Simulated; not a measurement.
# SrCoO3: parallel and opposed starts

Aim: find out whether SrCoO3 carries moments, and which collinear order costs least.

Main program and level: unnamed code; PBEsol with U = 3.5 eV on Co d; plane-wave spin-polarised DFT, collinear, PAW, self-consistent single point; PAW set soft_1.

### 1. The starting structure

The structure is cubic, space group Pm-3m (No. 221). The conventional cell has a = 3.829 Å, b = 3.829 Å, c = 3.829 Å, α = 90.00°, β = 90.00°, γ = 90.00°. Nearest to Sr lie 12 O at 2.71 Å. Co has 6 O at 1.91 Å nearest. O has 2 Co at 1.91 Å and 4 Sr at 2.71 Å nearest. Farther neighbours and most contacts between anions are not listed.

### 2. Run 1 (ferro +)

A self-consistent run from these starting moments shows which magnetic state they lead to.

All moments start parallel, the simplest order.

File input.yaml:

```yaml
crystal:
  lattice:
    - [3.8289, 0.0, 0.0]
    - [0.0, 3.8289, 0.0]
    - [0.0, 0.0, 3.8289]
  atoms:
    - { symbol: Sr, position: [0.0, 0.0, 0.0] }
    - { symbol: Co, position: [0.5, 0.5, 0.5], spin: 3.0 }
    - { symbol: O, position: [0.5, 0.5, 0.0] }
    - { symbol: O, position: [0.0, 0.5, 0.5] }
    - { symbol: O, position: [0.5, 0.0, 0.5] }
magnetization:
  spin_polarized: true
kpoints:
  mp_grid: { grid: [8, 8, 8] }
hamiltonian:
  xc: pbesol
  hubbard:
    sites: [{ species: Co, l: d, u_eff: 3.5 }]
    projectors: ortho-atomic
  pseudopotentials: { kind: paw, paw: { folder: soft_1 }, xc_functional: pbe }
scf:
  occupations: { method: fermi_dirac, width: 0.05 }
checkpoint:
  write: ground.run
  compress: false
  write_wavefunctions: false
  write_every: 100000
```

Launch:

```sh
$ dft run input.yaml --threads 4 --pin off --max-ram 8192MiB --backend cpu --events-out ev --progress --plain --runs-dir out
```

Numbers of over 12 decimals in the logs are rounded to 6 here.

The log of the run:

```text
Engine: dft, aarch64-unknown-linux-gnu
Pseudopotentials: kind: paw
Pseudopotential: Sr, paw, valence charge 10, recommended cutoff 420 eV (normal), soft_1/Sr.paw
Pseudopotential: Co, paw, valence charge 17, recommended cutoff 420 eV (normal), soft_1/Co.paw
Pseudopotential: O, paw, valence charge 6, recommended cutoff 420 eV (normal), soft_1/O.paw
Functional definition: PBEsol
  exchange = pbesol_x
  correlation = pbesol_c
Crystal: 5 atoms, lattice volume = 56.133 Å³
Basis set: ecut = 420 eV, 1045 PW (Γ)
Bands: 29, of which v1, the nominal top of the filled ones, is band 23 counted from 1 (22 counted from 0)
Symmetry: 48 space group operations
Space group: Pm-3m (ITA 221), of the structure as read, at distance tolerance 3.8e-5 Å
Magnetic group: BNS 221.92 (UNI 1594), of the structure as read, at distance tolerance 3.8e-5 Å
k-points: 35 of 512
Non-local potential: Sr, projectors of the file, l = 0: 3, l = 1: 2, l = 2: 2
Non-local potential: Co, projectors of the file, l = 0: 3, l = 1: 2, l = 2: 3, l = 3: 1
Non-local potential: O, projectors of the file, l = 0: 2, l = 1: 2, l = 2: 1
PAW form: soft (Blöchl's): semilocal exchange-correlation on the pseudo side does not see the compensation charge
PAW frozen core: Sr, regenerated for the run's functional, and the local potential with it (the file was generated under x = pbe(κ = 0.804, μ = 0.219515), c = pbe(β = 0.066725))
PAW frozen core: Co, regenerated for the run's functional, and the local potential with it (the file was generated under x = pbe(κ = 0.804, μ = 0.219515), c = pbe(β = 0.066725))
PAW frozen core: O, regenerated for the run's functional, and the local potential with it (the file was generated under x = pbe(κ = 0.804, μ = 0.219515), c = pbe(β = 0.066725))
PAW one-centre angular grid: Sr, 110 points (default); XC on 64 Gauss nodes
PAW one-centre angular grid: Co, 590 points (default); XC on 64 Gauss nodes
PAW one-centre angular grid: O, 110 points (default); XC on 64 Gauss nodes
Initial density: superposition of atomic densities (chi_scale 0.1, normalization cell, long waves kept (reshape's long-wave potential 0.00 eV rms))
Starting moments: Σ|m| = 3 μB on 1 of 5 sites
Initial wavefunctions: pseudopotential atomic-orbital guess
Functional: x = pbesol(κ = 0.804, μ = 0.123457), c = pbesol(β = 0.046)
SCF iter   1: F=—  HF=-10267.146677 eV  |F-HF|=—  |Δ(HF+E_count)|=         —  Δρ=1.10e-1 (↑4.53e-2 ↓1.10e-1)  dr2=8.88e0  dr2_m=9.56e-1  M=2.572 μB ∫|m|=2.606 μB  β_m=0.30  ethr=3.10e-3  ⟨swp⟩=8.2  Hψ=10311  notcnv=0
preconditioner: auto → Kerker (q_TF=auto, 2.630 Å⁻¹)  [metal: Δε(μ)=0.001 eV  Ē_g=12.615 eV  σ=0.050 eV  W_gap=0.01  n_scr=18 (ndim 8)  ℏωp=29.3 eV  f_vac=0.000  D(μ)=4.60/eV (n_scr^D=56)]
spin=Collinear: Kerker preconditioning applied to the charge; magnetization (m = ρ↑ − ρ↓) channel mixes plain (no charge-response kernel on spin).
SCF iter   2: F=—  HF=-10266.804670 eV  |F-HF|=—  |Δ(HF+E_count)|=   3.42e-1  Δρ=6.52e-2 (↑2.59e-2 ↓6.52e-2)  dr2=3.64e0  dr2_m=3.58e-1  M=3.258 μB ∫|m|=3.294 μB  β_m=1.00  ethr=3.10e-3  ⟨swp⟩=2.9  Hψ=4642  notcnv=0  defer=43
SCF iter   3: F=—  HF=-10266.412265 eV  |F-HF|=—  |Δ(HF+E_count)|=   3.92e-1  Δρ=2.65e-2 (↑2.65e-2 ↓1.78e-2)  dr2=9.04e-1  dr2_m=1.02e-1  M=3.056 μB ∫|m|=3.131 μB  β_m=0.30  ethr=3.10e-3  ⟨swp⟩=2.4  Hψ=3580  notcnv=0  defer=40
SCF iter   4: F=—  HF=-10266.408150 eV  |F-HF|=—  |Δ(HF+E_count)|=   4.11e-3  Δρ=4.29e-2 (↑9.58e-3 ↓4.29e-2)  dr2=6.60e-1  dr2_m=2.60e-1  M=2.996 μB ∫|m|=3.058 μB  β_m=0.30  ethr=2.01e-3  ⟨swp⟩=3.0  Hψ=3976  notcnv=0  defer=42
SCF iter   5: F=—  HF=-10266.538859 eV  |F-HF|=—  |Δ(HF+E_count)|=   1.31e-1  Δρ=3.64e-2 (↑2.42e-2 ↓3.64e-2)  dr2=1.59e0  dr2_m=2.74e-2  M=3.232 μB ∫|m|=3.300 μB  β_m=1.00  ethr=1.47e-3  ⟨swp⟩=2.8  Hψ=4459  notcnv=0  defer=43
SCF iter   6: F=—  HF=-10266.350855 eV  |F-HF|=—  |Δ(HF+E_count)|=   1.88e-1  Δρ=1.58e-2 (↑1.54e-2 ↓1.58e-2)  dr2=1.01e-2  dr2_m=1.21e-1  M=3.047 μB ∫|m|=3.133 μB  β_m=0.30  ethr=1.47e-3  ⟨swp⟩=2.4  Hψ=3342  notcnv=0  defer=47
SCF iter   7: F=—  HF=-10266.417336 eV  |F-HF|=—  |Δ(HF+E_count)|=   6.65e-2  Δρ=3.36e-2 (↑8.12e-3 ↓3.36e-2)  dr2=3.25e-1  dr2_m=2.13e-1  M=2.964 μB ∫|m|=3.052 μB  β_m=0.30  ethr=2.25e-5  ⟨swp⟩=2.0  Hψ=4267  notcnv=0  defer=45
SCF iter   8: F=—  HF=-10266.422469 eV  |F-HF|=—  |Δ(HF+E_count)|=   5.13e-3  Δρ=1.51e-2 (↑9.08e-3 ↓1.51e-2)  dr2=2.31e-2  dr2_m=7.39e-2  M=2.945 μB ∫|m|=3.048 μB  β_m=1.00  ethr=2.25e-5  ⟨swp⟩=2.2  Hψ=4033  notcnv=0  defer=46
SCF iter   9: F=—  HF=-10266.440481 eV  |F-HF|=—  |Δ(HF+E_count)|=   1.80e-2  Δρ=7.08e-3 (↑2.32e-3 ↓7.08e-3)  dr2=4.34e-2  dr2_m=3.48e-3  M=2.909 μB ∫|m|=3.021 μB  β_m=0.30  ethr=2.25e-5  ⟨swp⟩=2.0  Hψ=2441  notcnv=0  defer=46
SCF iter  10: F=—  HF=-10266.581608 eV  |F-HF|=—  |Δ(HF+E_count)|=   1.41e-1  Δρ=4.06e-2 (↑1.34e-2 ↓4.06e-2)  dr2=1.36e0  dr2_m=1.02e-1  M=3.022 μB ∫|m|=3.147 μB  β_m=1.00  ethr=2.25e-5  ⟨swp⟩=2.9  Hψ=4400  notcnv=0  defer=46
[...]
spin-set hold released at iteration 15 (site moments contracting): the magnetisation degrees of freedom join the quasi-Newton model from the next iteration; the mixer history was flushed
[...]
SCF 1 converged in 24 iterations: F = -10266.456705 eV  dr2 = 4.94e-9
  greatest PAW one-centre occupation: 1.001 electrons in one spin orbital (limit 2), on the Co atom at site 1 (counted from 0), in its partial waves of l = 1
Symmetry: 4 space group operations
k-points: 150 of 512
Initial density: read from a saved state, or passed on in memory by an earlier SCF of this step, an earlier step, the calling program or the single point that the run made first
Starting moments: Σ|m| = 3 μB on 1 of 5 sites; this step starts from the density that it was given
[...]
preconditioner: auto → Kerker (q_TF=auto, 2.630 Å⁻¹)  [metal: Δε(μ)=0.012 eV  Ē_g=13.218 eV  σ=0.050 eV  W_gap=0.06  n_scr=18 (ndim 8)  ℏωp=29.3 eV  f_vac=0.000  D(μ)=3.52/eV (n_scr^D=32)]
spin=Collinear: Kerker preconditioning applied to the charge; magnetization (m = ρ↑ − ρ↓) channel mixes plain (no charge-response kernel on spin).
[...]
SCF 2 converged in 10 iterations: F = -10266.576995 eV  dr2 = 1.53e-8
[...]
preconditioner: auto → Kerker (q_TF=auto, 2.630 Å⁻¹)  [metal: Δε(μ)=0.012 eV  Ē_g=13.224 eV  σ=0.050 eV  W_gap=0.06  n_scr=18 (ndim 8)  ℏωp=29.3 eV  f_vac=0.000  D(μ)=3.79/eV (n_scr^D=32)]
spin=Collinear: Kerker preconditioning applied to the charge; magnetization (m = ρ↑ − ρ↓) channel mixes plain (no charge-response kernel on spin).
[...]
SCF 3 converged in 9 iterations: F = -10266.571990 eV  dr2 = 9.64e-9
iter 1 solved again at ethr=5.81e-6 eV; its pass at ethr=3.10e-3 eV (dr2=2.61e-3 eV) is discarded
SCF iter   1: F=—  HF=-10266.576990 eV  |F-HF|=—  |Δ(HF+E_count)|=         —  Δρ=4.90e-6 (↑4.90e-6 ↓4.36e-6)  dr2=3.87e-8  dr2_m=1.32e-9  M=2.808 μB ∫|m|=2.928 μB  β_m=0.30  ethr=5.81e-6  ⟨swp⟩=3.3  Hψ=63931  notcnv=0
eigensolver tolerance schedule: the retry pair's looser diagonalisation over-reported the residual by 67616.50 of it (diagonalisation noise at an unbounded share of the residual, at the tolerance the schedule requests for it); recorded, not acted on — ethr = c·dr2/N_el stays at c = 1.0e-1
preconditioner: auto → Kerker (q_TF=auto, 2.630 Å⁻¹)  [metal: Δε(μ)=0.010 eV  Ē_g=13.149 eV  σ=0.050 eV  W_gap=0.05  n_scr=18 (ndim 8)  ℏωp=29.3 eV  f_vac=0.000  D(μ)=1.36/eV (n_scr^D=6)]
spin=Collinear: Kerker preconditioning applied to the charge; magnetization (m = ρ↑ − ρ↓) channel mixes plain (no charge-response kernel on spin).
SCF iter   2: F=—  HF=-10266.576995 eV  |F-HF|=—  |Δ(HF+E_count)|=   4.96e-6  Δρ=3.37e-6 (↑1.86e-6 ↓3.37e-6)  dr2=1.11e-8  dr2_m=4.90e-10  M=2.808 μB ∫|m|=2.928 μB  β_m=0.26  ethr=8.59e-11  ⟨swp⟩=7.8  Hψ=42438  notcnv=0
SCF iter   3: F=-10266.576995 eV  HF=-10266.576995 eV  |F-HF|=7.06e-10  |Δ(HF+E_count)|=   1.03e-9  Δρ=1.09e-6 (↑8.57e-7 ↓1.09e-6)  dr2=1.02e-9  dr2_m=1.59e-10  M=2.808 μB ∫|m|=2.928 μB  ethr=2.47e-11  ⟨swp⟩=1.0  Hψ=20868  notcnv=0
SCF 4 converged in 3 iterations: F = -10266.576995 eV  dr2 = 1.02e-9
Symmetry: 2 space group operations
k-points: 260 of 512
Initial wavefunctions: those read from a saved state, or passed on in memory by an earlier step or the calling program
iter 1 solved again at ethr=2.30e-12 eV; its pass at ethr=2.22e-6 eV (dr2=1.04e-9 eV) is discarded
SCF iter   1: F=—  HF=-10266.576995 eV  |F-HF|=—  |Δ(HF+E_count)|=         —  Δρ=1.09e-6 (↑8.58e-7 ↓1.09e-6)  dr2=1.03e-9  dr2_m=1.58e-10  M=2.808 μB ∫|m|=2.928 μB  ethr=2.30e-12  ⟨swp⟩=1.0  Hψ=78594  notcnv=0
spin=Collinear: Kerker preconditioning applied to the charge; magnetization (m = ρ↑ − ρ↓) channel mixes plain (no charge-response kernel on spin).
SCF iter   2: F=—  HF=-10266.576861 eV  |F-HF|=—  |Δ(HF+E_count)|=   1.34e-4  Δρ=3.88e-4 (↑1.96e-4 ↓3.88e-4)  dr2=1.00e-4  dr2_m=9.79e-6  M=2.807 μB ∫|m|=2.928 μB  ethr=2.22e-6  ⟨swp⟩=1.0  Hψ=68182  notcnv=0
SCF iter   3: F=—  HF=-10266.576987 eV  |F-HF|=—  |Δ(HF+E_count)|=   1.26e-4  Δρ=2.39e-4 (↑1.10e-4 ↓2.39e-4)  dr2=5.27e-5  dr2_m=2.73e-6  M=2.808 μB ∫|m|=2.927 μB  ethr=3.88e-7  ⟨swp⟩=1.0  Hψ=33816  notcnv=0
SCF iter   4: F=—  HF=-10266.576994 eV  |F-HF|=—  |Δ(HF+E_count)|=   7.33e-6  Δρ=8.25e-6 (↑6.73e-6 ↓8.25e-6)  dr2=4.49e-8  dr2_m=1.25e-8  M=2.808 μB ∫|m|=2.928 μB  ethr=2.22e-10  ⟨swp⟩=2.1  Hψ=43854  notcnv=0
SCF iter   5: F=-10266.576995 eV  HF=-10266.576995 eV  |F-HF|=4.17e-10  |Δ(HF+E_count)|=   2.75e-7  Δρ=8.00e-7 (↑8.00e-7 ↓5.63e-7)  dr2=4.24e-10  dr2_m=6.43e-11  M=2.808 μB ∫|m|=2.928 μB  ethr=2.22e-10  ⟨swp⟩=1.0  Hψ=38551  notcnv=0
an SCF along what the orbitals of the run's state read of its open shells (or to have them read: on a GPU, or by another smearing), with 46 of the crystal's symmetry operations given up (260 k-points in place of 35), reached no lower state that the run goes on to. This is no proof of a minimum
SCF converged after 3 iterations
Stability not told: the SCF's own minimisation came to no verdict on its close; the lowest value that the minimisation read is 2.8e-2 (residual 4.6e-4): no lower mode is shown, and none is ruled out
Magnetization: 2.8084 μB (23.9042 up, 21.0958 down)
Absolute magnetization: 2.9362 μB (∫|ρ↑−ρ↓|, with the PAW one-centre terms)
Spin contamination: 0.1233 ħ² per cell (⟨S²⟩ above its minimum at these occupations)
Per-site moments (μB) at R_I (Å): [(0.00786784, 1.116819), (2.218011, 0.789710625), (0.121546, 0.789710625), (0.121546, 0.789710625), (0.121596, 0.789710625)]
Free energy (F): -10266.576995 eV
Harris-Foulkes:  -10266.576995 eV  (|F-HF|=7.06e-10)
Internal energy: -10266.565660 eV  (E = F + TS)
E sigma→0 (E₀):  -10266.571328 eV
Entropy (-TS):   -0.011334 eV (-2.267 meV/atom)
Fermi energy:    10.221593 eV
--- Per-component energies (eV) ---
  E_band       = -415.217795
  E_kinetic    = 1022.452603
  E_local      = -5182.491600  (includes V_loc(G=0)·N_el)
  E_nonlocal   = 820.670947
  E_hartree    = 2092.485923
  E_xc         = -477.529988
  E_vxc        = -546.025057  (∫ρ·V_xc dr)
  E_hubbard    = 2.103453  (on-site DFT+U / exact-exchange correction)
  E_vhub       = -8.218124  (the Hubbard potential's part of the band-sum identity)
  E_paw        = -4639.047657  (= ΣΔE_a)
  E_vpaw       = -706.582667  (= ΣTr[D̂ρ^β])
  E_aug_tail   = 0.002232  (compensation charges beyond the density's cutoff)
  E_ewald      = -3905.640205
  E_core_change = 0.428631  (= ΣΔE_core)
  E_smearing   = -0.011334  (= −TS)
  E_closure    = -0.000000  (closes the sum)
  Σ components = -10266.576995   (vs F -10266.576995, Δ=0.00e0)
--- Band table (eV; the first three rows and the last of 300) ---
  k-point 0 ↑: bands = [... 19 lower, 8.6599, 8.7420, 8.7420, 9.4666, 9.4666, 9.4752, 15.7172, 15.7172, ... 2 higher]
  k-point 1 ↑: bands = [... 19 lower, 8.5614, 8.7064, 8.7593, 9.4334, 9.4427, 9.4551, 15.9896, 16.0043, ... 2 higher]
  k-point 2 ↑: bands = [... 19 lower, 8.2607, 8.7479, 8.8148, 9.3473, 9.4171, 9.5713, 16.6936, 16.7124, ... 2 higher]
  k-point 149 ↓: bands = [... 19 lower, 10.2577, 10.2591, 11.3171, 11.3175, 14.6238, 14.6240, 17.4095, 17.4095, ... 2 higher]
Occupation matrices written to <dir>
```

Run time: 4.1 min. Hardware: 4 threads of Arm Neoverse V1, shared host; peak memory 2.3 GiB; 16 min of CPU time.

Site moment by atom:

| atom | site moment (μB) |
| --- | --- |
| Sr1 | 0.01 |
| Co2 | 2.22 |
| O3 | 0.12 |
| O4 | 0.12 |
| O5 | 0.12 |

The run ends ferromagnetic, with moments up to 2.22 μB.

### 3. Run 2 (antiferro q=(1/2,1/2,1/2) +−)

Wavevectors q are in fractions of the reciprocal vectors of the first cell as typed.

Opposed moments come next; the k mesh has the same density, so that energies compare.

To compare like with like, the orbital state of the lowest run so far is carried over.

This order needs a doubled cell of 10 atoms.

File input.yaml:

```yaml
crystal:
  lattice:
    - [7.6578, 0.0, 0.0]
    - [3.8289, 3.8289, 0.0]
    - [3.8289, 0.0, 3.8289]
  atoms:
    - { symbol: Sr, position: [0.0, 0.0, 0.0] }
    - { symbol: Sr, position: [0.5, 0.0, 0.0] }
    - { symbol: Co, position: [0.75, 0.5, 0.5], spin: 3.0 }
    - { symbol: Co, position: [0.25, 0.5, 0.5], spin: -3.0 }
    - { symbol: O, position: [0.0, 0.5, 0.0] }
    - { symbol: O, position: [0.5, 0.5, 0.0] }
    - { symbol: O, position: [0.5, 0.5, 0.5] }
    - { symbol: O, position: [0.0, 0.5, 0.5] }
    - { symbol: O, position: [0.0, 0.0, 0.5] }
    - { symbol: O, position: [0.5, 0.0, 0.5] }
magnetization:
  spin_polarized: true
kpoints:
  mp_grid: { grid: [4, 8, 8] }
hamiltonian:
  xc: pbesol
  hubbard:
    occupation_matrices:
      a1_more:
        matrix:
          - [0.8416, -0.0019, 0.0019, 0.0, -0.0037]
          - [-0.0019, 0.9979, 0.0, -0.0032, 0.0]
          - [0.0019, 0.0, 0.9979, -0.0032, 0.0]
          - [0.0, -0.0032, -0.0032, 0.8416, 0.0]
          - [-0.0037, 0.0, 0.0, 0.0, 0.9979]
      a1_less:
        matrix:
          - [0.3375, -0.0218, 0.0218, 0.0, -0.0436]
          - [-0.0218, 0.5827, -0.1983, -0.0377, -0.1983]
          - [0.0218, -0.1983, 0.5825, -0.0378, 0.1981]
          - [0.0, -0.0377, -0.0378, 0.3375, 0.0]
          - [-0.0436, -0.1983, 0.1981, 0.0, 0.5825]
    sites:
      - { site: 2, l: d, u_eff: 3.5, starting_ns: [{ spin: up, occupation_matrix: a1_more }, { spin: down, occupation_matrix: a1_less }] }
      - { site: 3, l: d, u_eff: 3.5, starting_ns: [{ spin: up, occupation_matrix: a1_less }, { spin: down, occupation_matrix: a1_more }] }
    projectors: ortho-atomic
  pseudopotentials: { kind: paw, paw: { folder: soft_1 }, xc_functional: pbe }
scf:
  occupations: { method: fermi_dirac, width: 0.05 }
  lower_state_search: "off"
checkpoint:
  write: ground.run
  compress: false
  write_wavefunctions: false
  write_every: 100000
```

The log of the run:

```text
Warning: crystal.symmetry: narrowed to the stabiliser of the occupation matrices — unitary ops 48 → 2, anti-unitary 48 → 2; lowered by the specified shells (site 2, l: d), (site 3, l: d); largest admitted image defect 4.4e-16, smallest excluded 7.9e-5 — at a rounding scale rather than a splitting's, so precision (not physics) most likely lowered the group: (i) a fixed point transcribed at too few decimals — re-emit the block at full precision (to 7 decimals or more, rounded to nearest) from a symmetrised source (a converged report's `n_mat` / `n_mat_spinor`) (of a frozen-density pass: in the run whose state it reads); [rest of the remark cut]
[...]
Crystal: 10 atoms, lattice volume = 112.267 Å³
Basis set: ecut = 420 eV, 2133 PW (Γ)
Bands: 58, of which v1, the nominal top of the filled ones, is band 45 counted from 1 (44 counted from 0)
Symmetry: 2 space group operations
k-points: 132 of 256
[...]
Starting moments: Σ|m| = 6 μB on 2 of 10 sites
[...]
SCF iter   1: F=—  HF=-20534.885369 eV  |F-HF|=—  |Δ(HF+E_count)|=         —  Δρ=1.06e-1 (↑1.06e-1 ↓1.06e-1)  dr2=2.83e1  dr2_m=3.20e0  M=0.000 μB ∫|m|=3.720 μB  β_m=0.30  ethr=3.10e-3  ⟨swp⟩=7.7  Hψ=34048  notcnv=0  defer=43
[...]
SCF iter  19: F=-20532.715215 eV  HF=-20532.715215 eV  |F-HF|=5.32e-8  |Δ(HF+E_count)|=   7.07e-9  Δρ=3.89e-6 (↑3.89e-6 ↓3.89e-6)  dr2=5.61e-8  dr2_m=1.28e-9  M=0.000 μB ∫|m|=4.946 μB  ethr=1.11e-10  ⟨swp⟩=2.1  Hψ=12074  notcnv=0
SCF 1 converged in 19 iterations: F = -20532.715215 eV  dr2 = 5.61e-8
[...]
SCF converged after 19 iterations
Magnetization: 0.0000 μB (45.0000 up, 45.0000 down)
Absolute magnetization: 4.9473 μB (∫|ρ↑−ρ↓|, with the PAW one-centre terms)
[...]
Per-site moments (μB) at R_I (Å): [(2.9083493253800977e-17, 1.116819), (-4.232204026463388e-17, 1.116819), (2.216388, 0.789711), (-2.216388, 0.789711), (2.4338772431313965e-17, 0.789710625), (-1.865480305236811e-17, 0.789710625), (-8.045141535190948e-17, 0.789711), (1.786620558533277e-16, 0.789711), (3.2950184561115376e-17, 0.789710625), (-4.770497479404389e-18, 0.789710625)]
Free energy (F): -20532.715215 eV
[...]
Internal energy: -20532.664104 eV  (E = F + TS)
E sigma→0 (E₀):  -20532.689659 eV
Entropy (-TS):   -0.051112 eV (-5.111 meV/atom)
Fermi energy:    10.060955 eV
[...]
--- Specified on-site occupations, and those of the state reported ---
  electrons in the specified blocks: 14.1992 specified, 14.1601 found
  site 3 (l=d) ↑: largest change of an orbital's occupation 0.1434; electrons 2.4227 specified, 2.3974 found; spectral distance 0.1442
  site 2 (l=d) ↓: largest change of an orbital's occupation 0.1434; electrons 2.4227 specified, 2.3974 found; spectral distance 0.1442
[...]
Occupation matrices written to <dir>
```

The job ended after 22 s (4 threads; peak memory 1.4 GiB; 88 s of CPU time).

Site moment by atom:

| atom | site moment (μB) |
| --- | --- |
| Sr1 | 0.00 |
| Sr2 | 0.00 |
| Co3 | 2.22 |
| Co4 | -2.22 |
| O5 | 0.00 |
| O6 | 0.00 |
| O7 | 0.00 |
| O8 | 0.00 |
| O9 | 0.00 |
| O10 | 0.00 |

The run ends antiferromagnetic, with moments up to 2.22 μB, 43.9 meV an atom above the first run in free energy.

### 4. Run 3 (antiferro q=(0,0,1/2) +−)

A self-consistent run from these starting moments shows which magnetic state they lead to.

The shells start from the occupation matrices of the lowest run so far, in the hope that the orders share one orbital state.

This order needs a doubled cell of 10 atoms.

This run holds the same structure in another cell (a 7.658 → 3.829 Å, b 5.415 → 3.829 Å, c 5.415 → 7.658 Å, α 60.0 → 90.0°, β 45.0 → 90.0°, γ 45.0 → 90.0°).

input.yaml, the sections that differ from step 3:

```yaml
crystal:
  lattice:
    - [3.8289, 0.0, 0.0]
    - [0.0, 3.8289, 0.0]
    - [0.0, 0.0, 7.6578]
  atoms:
    - { symbol: Sr, position: [0.0, 0.0, 0.0] }
    - { symbol: Sr, position: [0.0, 0.0, 0.5] }
    - { symbol: Co, position: [0.5, 0.5, 0.25], spin: 3.0 }
    - { symbol: Co, position: [0.5, 0.5, 0.75], spin: -3.0 }
    - { symbol: O, position: [0.5, 0.5, 0.0] }
    - { symbol: O, position: [0.5, 0.5, 0.5] }
    - { symbol: O, position: [0.0, 0.5, 0.25] }
    - { symbol: O, position: [0.0, 0.5, 0.75] }
    - { symbol: O, position: [0.5, 0.0, 0.25] }
    - { symbol: O, position: [0.5, 0.0, 0.75] }
kpoints:
  mp_grid: { grid: [8, 8, 4] }
# magnetization, hamiltonian, scf, checkpoint: as in step 3
```

The log of the run:

```text
[...]
Crystal: 10 atoms, lattice volume = 112.267 Å³
Basis set: ecut = 420 eV, 2153 PW (Γ)
Bands: 58, of which v1, the nominal top of the filled ones, is band 45 counted from 1 (44 counted from 0)
Symmetry: 2 space group operations
k-points: 132 of 256
[...]
Starting moments: Σ|m| = 6 μB on 2 of 10 sites
[...]
Free energy (F): -20533.009114 eV
[...]
Internal energy: -20532.982496 eV  (E = F + TS)
E sigma→0 (E₀):  -20532.995805 eV
Entropy (-TS):   -0.026618 eV (-2.662 meV/atom)
Fermi energy:    10.145914 eV
[...]
--- Specified on-site occupations, and those of the state reported ---
  electrons in the specified blocks: 14.1992 specified, 14.1095 found
[...]
Occupation matrices written to <dir>
[key lines of the parts left out:]
SCF converged after 39 iterations
Magnetization: 0.0000 μB (45.0000 up, 45.0000 down)
```

The job ended after 57 s (4 threads; peak memory 1.4 GiB; 3.7 min of CPU time).

(Part 1 of 2 ends here.)

[Logs and program files are shortened in this print: banners, set-up blocks, solver, clock and traceback lines can be left out without a mark of their own.]

[Logs are printed without paths, hosts, clocks, repeated set-up lines and the standing remarks that a program may print on its own settings, such as how far it seeks lower states.]

[Hosts, paths, dates, database ids (printed as entryN), source tags and the programs' standing remarks are cut or masked in the printed files.]

[Where a cell is said to come from a database of computed structures, the database is the Materials Project.]
